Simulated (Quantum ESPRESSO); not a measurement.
# KI (Fm-3m): phonons against volume

Which modes of KI drive its thermal expansion?

What experiment has found for this phase:
- volume expansion coefficient 113.7 1e-6/K near room temperature (given in “Descriptors for thermal expansion in solids”, 2017, arXiv:1701.03966)

Program: Quantum ESPRESSO 7.5. Level of theory: DFT LDA, scalar-relativistic, plane waves, GBRV ultrasoft pseudopotentials. Results are calculated unless marked as measured.

**1. Starting point**

It takes space group Fm-3m (No. 225, cubic). Conventional cell: a = 7.066 Å, b = 7.066 Å, c = 7.066 Å, α = 90.00°, β = 90.00°, γ = 90.00°. Nearest to K lie 6 I at 3.53 Å. I has 6 K at 3.53 Å nearest. Farther neighbours and most contacts between anions are not listed.

**2. Probe on a coarse mesh**

A cheap single point shows whether the cell is a metal or an insulator and how far it is from rest; that sets the k-mesh and the occupations of what follows.

Contents of probe.in:

```
&control
   calculation = 'scf'
   prefix = 'x'
   outdir = './tmp'
   pseudo_dir = './pseudo'
   tprnfor = .true.
   tstress = .true.
   verbosity = 'high'
/
&system
   ibrav = 0
   nat = 2
   ntyp = 2
   ecutwfc = 40.0
   ecutrho = 240.0
   occupations = 'smearing'
   smearing = 'gaussian'
   degauss = 0.01
/
&electrons
   conv_thr = 1.0d-07
   mixing_beta = 0.7
   electron_maxstep = 100
/
ATOMIC_SPECIES
 K      39.0983  K.upf
 I     126.9045  I.upf
CELL_PARAMETERS angstrom
     0.000000000    3.532775000    3.532775000
     3.532775000    0.000000000    3.532775000
     3.532775000    3.532775000    0.000000000
ATOMIC_POSITIONS crystal
 K      0.000000000   0.000000000   0.000000000
 I      0.500000000   0.500000000   0.500000000
K_POINTS automatic
 4 4 4 0 0 0
```

Run with:

```console
$ OMP_NUM_THREADS=1 mpirun -n 8 pw.x -nk 8 -in probe.in > probe.out
```

What it wrote:

```text
Program PWSCF v.7.5

     This program is part of the open-source Quantum ESPRESSO suite
     for quantum simulation of materials; please cite
         "P. Giannozzi et al., J. Phys.:Condens. Matter 21 395502 (2009);
         "P. Giannozzi et al., J. Phys.:Condens. Matter 29 465901 (2017);
         "P. Giannozzi et al., J. Chem. Phys. 152 154105 (2020);
     in publications or presentations arising from this work. More details at

     Message from routine setup:
     using ibrav=0 with symmetry is DISCOURAGED, use correct ibrav instead

     G-vector sticks info
     --------------------
     sticks:   dense  smooth     PW     G-vecs:    dense   smooth      PW
     Sum        1483     967    295                37461    20179    3215

     Using Slab Decomposition

     bravais-lattice index     =            0
     lattice parameter (alat)  =       9.4413  a.u.
     unit-cell volume          =     595.0789 (a.u.)^3
     number of atoms/cell      =            2
     number of atomic types    =            2
     number of electrons       =        16.00
     number of Kohn-Sham states=           12
     kinetic-energy cutoff     =      40.0000  Ry
     charge density cutoff     =     240.0000  Ry
     scf convergence threshold =      1.0E-07
     mixing beta               =       0.7000
     number of iterations used =            8  plain     mixing
     Exchange-correlation= SLA  PZ   NOGX NOGC
                           (   1   1   0   0   0   0   0)

     celldm(1)=   9.441258  celldm(2)=   0.000000  celldm(3)=   0.000000
     celldm(4)=   0.000000  celldm(5)=   0.000000  celldm(6)=   0.000000

     crystal axes: (cart. coord. in units of alat)
               a(1) = (   0.000000   0.707107   0.707107 )
               a(2) = (   0.707107   0.000000   0.707107 )
               a(3) = (   0.707107   0.707107   0.000000 )

     reciprocal axes: (cart. coord. in units 2 pi/alat)
               b(1) = ( -0.707107  0.707107  0.707107 )
               b(2) = (  0.707107 -0.707107  0.707107 )
               b(3) = (  0.707107  0.707107 -0.707107 )

     PseudoPot. # 1 for K  read from file:
     ./pseudo/K.upf
     Pseudo is Ultrasoft + core correction, Zval =  9.0
     Using radial grid of  841 points,  6 beta functions with:
                l(1) =   0
                l(2) =   0
                l(3) =   1
                l(4) =   1
                l(5) =   2
                l(6) =   2
     Q(r) pseudized with  6 coefficients,  rinner =    1.500   1.500   1.500
                                                       1.500   1.500

     PseudoPot. # 2 for I  read from file:
     ./pseudo/I.upf
     Pseudo is Ultrasoft + core correction, Zval =  7.0
     Using radial grid of  893 points,  6 beta functions with:
                l(1) =   0
                l(2) =   0
                l(3) =   1
                l(4) =   1
                l(5) =   2
                l(6) =   2
     Q(r) pseudized with  8 coefficients,  rinner =    1.500   1.500   1.500
                                                       1.500   1.500

     atomic species   valence    mass     pseudopotential
     K                 9.00    39.09830     K ( 1.00)
     I                 7.00   126.90450     I ( 1.00)

     48 Sym. Ops., with inversion, found

                                    s                        frac. trans.

      isym =  1     identity

 cryst.   s( 1) = (     1          0          0      )
                  (     0          1          0      )
                  (     0          0          1      )

 cart.    s( 1) = (  1.0000000 -0.0000000  0.0000000 )
                  ( -0.0000000  1.0000000  0.0000000 )
                  ( -0.0000000  0.0000000  1.0000000 )

      isym =  2     180 deg rotation - cart. axis [0,0,1]

 cryst.   s( 2) = (     0          1         -1      )
                  (     1          0         -1      )
                  (     0          0         -1      )

 cart.    s( 2) = ( -1.0000000  0.0000000  0.0000000 )
                  (  0.0000000 -1.0000000  0.0000000 )
                  (  0.0000000 -0.0000000  1.0000000 )

      isym =  3     180 deg rotation - cart. axis [0,1,0]

 cryst.   s( 3) = (     0         -1          1      )
                  (     0         -1          0      )
                  (     1         -1          0      )

 cart.    s( 3) = ( -1.0000000 -0.0000000 -0.0000000 )
                  (  0.0000000  1.0000000 -0.0000000 )
                  (  0.0000000  0.0000000 -1.0000000 )

      isym =  4     180 deg rotation - cart. axis [1,0,0]

 cryst.   s( 4) = (    -1          0          0      )
                  (    -1          0          1      )
                  (    -1          1          0      )

 cart.    s( 4) = (  1.0000000  0.0000000 -0.0000000 )
                  ( -0.0000000 -1.0000000 -0.0000000 )
                  ( -0.0000000 -0.0000000 -1.0000000 )

      isym =  5     180 deg rotation - cart. axis [1,1,0]

 cryst.   s( 5) = (    -1          0          1      )
[...]
cart.    s( 5) = ( -0.0000000  1.0000000 -0.0000000 )
[...]
isym =  6     180 deg rotation - cart. axis [1,-1,0]

 cryst.   s( 6) = (     0         -1          0      )
[...]
cart.    s( 6) = (  0.0000000 -1.0000000 -0.0000000 )
[...]
isym =  7      90 deg rotation - cart. axis [0,0,-1]

 cryst.   s( 7) = (     0          1          0      )
[...]
cart.    s( 7) = (  0.0000000  1.0000000  0.0000000 )
[...]
isym =  8      90 deg rotation - cart. axis [0,0,1]

 cryst.   s( 8) = (     1          0         -1      )
[...]
cart.    s( 8) = ( -0.0000000 -1.0000000  0.0000000 )
[...]
isym =  9     180 deg rotation - cart. axis [1,0,1]

 cryst.   s( 9) = (    -1          1          0      )
[...]
cart.    s( 9) = (  0.0000000  0.0000000  1.0000000 )
[...]
isym = 10     180 deg rotation - cart. axis [-1,0,1]

 cryst.   s(10) = (     0          0         -1      )
[...]
cart.    s(10) = ( -0.0000000  0.0000000 -1.0000000 )
[...]
isym = 11      90 deg rotation - cart. axis [0,1,0]

 cryst.   s(11) = (     0          0          1      )
[...]
cart.    s(11) = ( -0.0000000 -0.0000000  1.0000000 )
[...]
isym = 12      90 deg rotation - cart. axis [0,-1,0]

 cryst.   s(12) = (     1         -1          0      )
[...]
---- Real-time Memory Report at c_bands before calling an iterative solver
            76 MiB given to the printing process from OS
            48 MiB allocation reported by mallinfo(arena+hblkhd)
------------------
     ethr =  7.12E-08,  avg # of iterations =  4.9

     total energy              =    -121.87131799 Ry
     estimated scf accuracy    <       0.00000354 Ry

     iteration #  7     ecut=    40.00 Ry     beta= 0.70
     Davidson diagonalization with overlap

---- Real-time Memory Report at c_bands before calling an iterative solver
            76 MiB given to the printing process from OS
            48 MiB allocation reported by mallinfo(arena+hblkhd)
------------------
     ethr =  2.21E-08,  avg # of iterations =  2.5

     End of self-consistent calculation

          k = 0.0000 0.0000 0.0000 (  2637 PWs)   bands (ev):

   -27.1076 -10.7850 -10.7850 -10.7850  -9.5345   1.0823   1.0823   1.0823
     4.6833   7.3803   7.3803   8.1443

     occupation numbers
     1.0000   1.0000   1.0000   1.0000   1.0000   1.0000   1.0000   1.0000
     0.0000   0.0000   0.0000   0.0000

          k = 0.1768 0.1768-0.1768 (  2548 PWs)   bands (ev):

   -27.1065 -10.8779 -10.7851 -10.7851  -9.3763   0.2750   0.8973   0.8973
     5.8241   7.4232   7.9957   7.9958

     occupation numbers
     1.0000   1.0000   1.0000   1.0000   1.0000   1.0000   1.0000   1.0000
     0.0000   0.0000   0.0000   0.0000

          k =-0.3536-0.3536 0.3536 (  2512 PWs)   bands (ev):

   -27.1053 -10.9563 -10.7859 -10.7859  -9.2310  -0.3030   0.7303   0.7303
     6.3277   8.5291   9.0543   9.0543

     occupation numbers
     1.0000   1.0000   1.0000   1.0000   1.0000   1.0000   1.0000   1.0000
     0.0000   0.0000   0.0000   0.0000

          k = 0.3536 0.0000 0.0000 (  2557 PWs)   bands (ev):

   -27.1061 -10.8524 -10.7940 -10.7940  -9.3914   0.2545   0.8686   0.8686
     6.0579   6.3771   8.7743   8.7771

     occupation numbers
     1.0000   1.0000   1.0000   1.0000   1.0000   1.0000   1.0000   1.0000
     0.0000   0.0000   0.0000   0.0000

          k =-0.1768-0.5303 0.5303 (  2530 PWs)   bands (ev):

   -27.1050 -10.8889 -10.8043 -10.7949  -9.3078   0.0022   0.5153   0.7160
     6.5007   7.5221   8.1728   9.1869

     occupation numbers
     1.0000   1.0000   1.0000   1.0000   1.0000   1.0000   1.0000   1.0000
     0.0000   0.0000   0.0000   0.0000

          k = 0.0000-0.3536 0.3536 (  2548 PWs)   bands (ev):

   -27.1053 -10.9046 -10.8061 -10.7866  -9.2922   0.0022   0.5591   0.7410
     6.9540   7.3818   8.0744   8.6052

     occupation numbers
     1.0000   1.0000   1.0000   1.0000   1.0000   1.0000   1.0000   1.0000
     0.0000   0.0000   0.0000   0.0000

          k =-0.7071 0.0000 0.0000 (  2498 PWs)   bands (ev):

   -27.1046 -10.8327 -10.8029 -10.8029  -9.3913   0.0457   0.7030   0.7030
     5.7786   6.5590   9.0500   9.5757

     occupation numbers
     1.0000   1.0000   1.0000   1.0000   1.0000   1.0000   1.0000   1.0000
     0.0000   0.0000   0.0000   0.0000

          k =-0.7071 0.3536 0.0000 (  2520 PWs)   bands (ev):

   -27.1046 -10.8439 -10.8180 -10.8180  -9.3229   0.3241   0.3241   0.4526
     7.3210   7.3210   7.4707   8.9988

     occupation numbers
     1.0000   1.0000   1.0000   1.0000   1.0000   1.0000   1.0000   1.0000
     0.0000   0.0000   0.0000   0.0000

     the Fermi energy is     3.5480 ev

!    total energy              =    -121.87131884 Ry
     estimated scf accuracy    <       0.00000006 Ry
     smearing contrib. (-TS)   =      -0.00000000 Ry
     internal energy E=F+TS    =    -121.87131884 Ry

     The total energy is F=E-TS. E is the sum of the following terms:
     one-electron contribution =     -29.80354318 Ry
     hartree contribution      =      19.21259168 Ry
     xc contribution           =     -56.35669173 Ry
     ewald contribution        =     -54.92367561 Ry

     convergence has been achieved in   7 iterations

     Forces acting on atoms (cartesian axes, Ry/au):

     atom    1 type  1   force =     0.00000000    0.00000000    0.00000000
     atom    2 type  2   force =    -0.00000000    0.00000000   -0.00000000
     The non-local contrib.  to forces
     atom    1 type  1   force =     0.00000000    0.00000000   -0.00000000
     atom    2 type  2   force =     0.00000000    0.00000000   -0.00000000
     The ionic contribution  to forces
     atom    1 type  1   force =     0.00000000    0.00000000    0.00000000
     atom    2 type  2   force =     0.00000000   -0.00000000    0.00000000
     The local contribution  to forces
     atom    1 type  1   force =     0.00000000    0.00000000    0.00000000
     atom    2 type  2   force =    -0.00000000   -0.00000000   -0.00000000
     The core correction contribution to forces
     atom    1 type  1   force =     0.00000000    0.00000000   -0.00000000
     atom    2 type  2   force =    -0.00000000    0.00000000   -0.00000000
     The Hubbard contrib.    to forces
     atom    1 type  1   force =     0.00000000    0.00000000    0.00000000
     atom    2 type  2   force =     0.00000000    0.00000000    0.00000000
     The SCF correction term to forces
     atom    1 type  1   force =    -0.00000000    0.00000000    0.00000000
     atom    2 type  2   force =    -0.00000000    0.00000000    0.00000000

     Total force =     0.000000     Total SCF correction =     0.000000

     Computing stress (Cartesian axis) and pressure

          total   stress  (Ry/bohr**3)                   (kbar)     P=      -17.84
  -0.00012125   0.00000000   0.00000000          -17.84        0.00        0.00
   0.00000000  -0.00012125   0.00000000            0.00      -17.84        0.00
   0.00000000   0.00000000  -0.00012125            0.00        0.00      -17.84

     kinetic stress (kbar)   4072.45     -0.00      0.00
                               -0.00   4072.45      0.00
                                0.00      0.00   4072.45

     local   stress (kbar)  -3490.70     -0.00      0.00
                               -0.00  -3490.70     -0.00
                                0.00     -0.00  -3490.70

     nonloc. stress (kbar)   3691.26      0.00      0.00
                                0.00   3691.26      0.00
                               -0.00      0.00   3691.26

     hartree stress (kbar)   1583.13      0.00      0.00
                                0.00   1583.13      0.00
                                0.00      0.00   1583.13

     exc-cor stress (kbar)   9349.10      0.00      0.00
                                0.00   9349.10      0.00
                                0.00      0.00   9349.10

     corecor stress (kbar) -10697.32     -0.00      0.00
                               -0.00 -10697.32      0.00
                                0.00      0.00 -10697.32

     ewald   stress (kbar)  -4525.76      0.00     -0.00
                                0.00  -4525.76      0.00
                               -0.00      0.00  -4525.76

     hubbard stress (kbar)      0.00      0.00      0.00
                                0.00      0.00      0.00
                                0.00      0.00      0.00

     DFT-D   stress (kbar)      0.00      0.00      0.00
[...]
XDM     stress (kbar)      0.00      0.00      0.00
[...]
dft-nl  stress (kbar)      0.00      0.00      0.00
                                0.00      0.00      0.00
                                0.00      0.00      0.00

     TS-vdW  stress (kbar)      0.00      0.00      0.00
                                0.00      0.00      0.00
                                0.00      0.00      0.00

     MDB     stress (kbar)      0.00      0.00      0.00
                                0.00      0.00      0.00
                                0.00      0.00      0.00

     3D-RISM stress (kbar)      0.00      0.00      0.00
                                0.00      0.00      0.00
                                0.00      0.00      0.00

     Writing all to output data dir ./tmp/x.save/ :
     XML data file, charge density, pseudopotentials, collected wavefunctions

   JOB DONE.
```

It took 2.7 s on 8 MPI ranks of Arm Neoverse V1, shared host; 21 s of CPU time.

A gap read on the k-mesh alone can miss the band edges.

Numbers from this step:

```yaml
volume_per_atom: 44.09 Å³
pressure: -1.784 GPa
gap_on_the_k_mesh: 3.601 eV
```

The start is under -1.8 GPa at this level and looks like an insulator or semiconductor on this mesh.

(Continued in part 2 of 8.)

[Logs are printed without paths, hosts, clocks, repeated set-up lines and the standing remarks that a program may print on its own settings, such as how far it seeks lower states.]

[Hosts, paths, dates, database ids (printed as entryN), source tags and the programs' standing remarks are cut or masked in the printed files.]

[A step with changed settings may run another functional than the one named; its input shows which.]

[Of the runs on displaced cells, only some may be shown.]
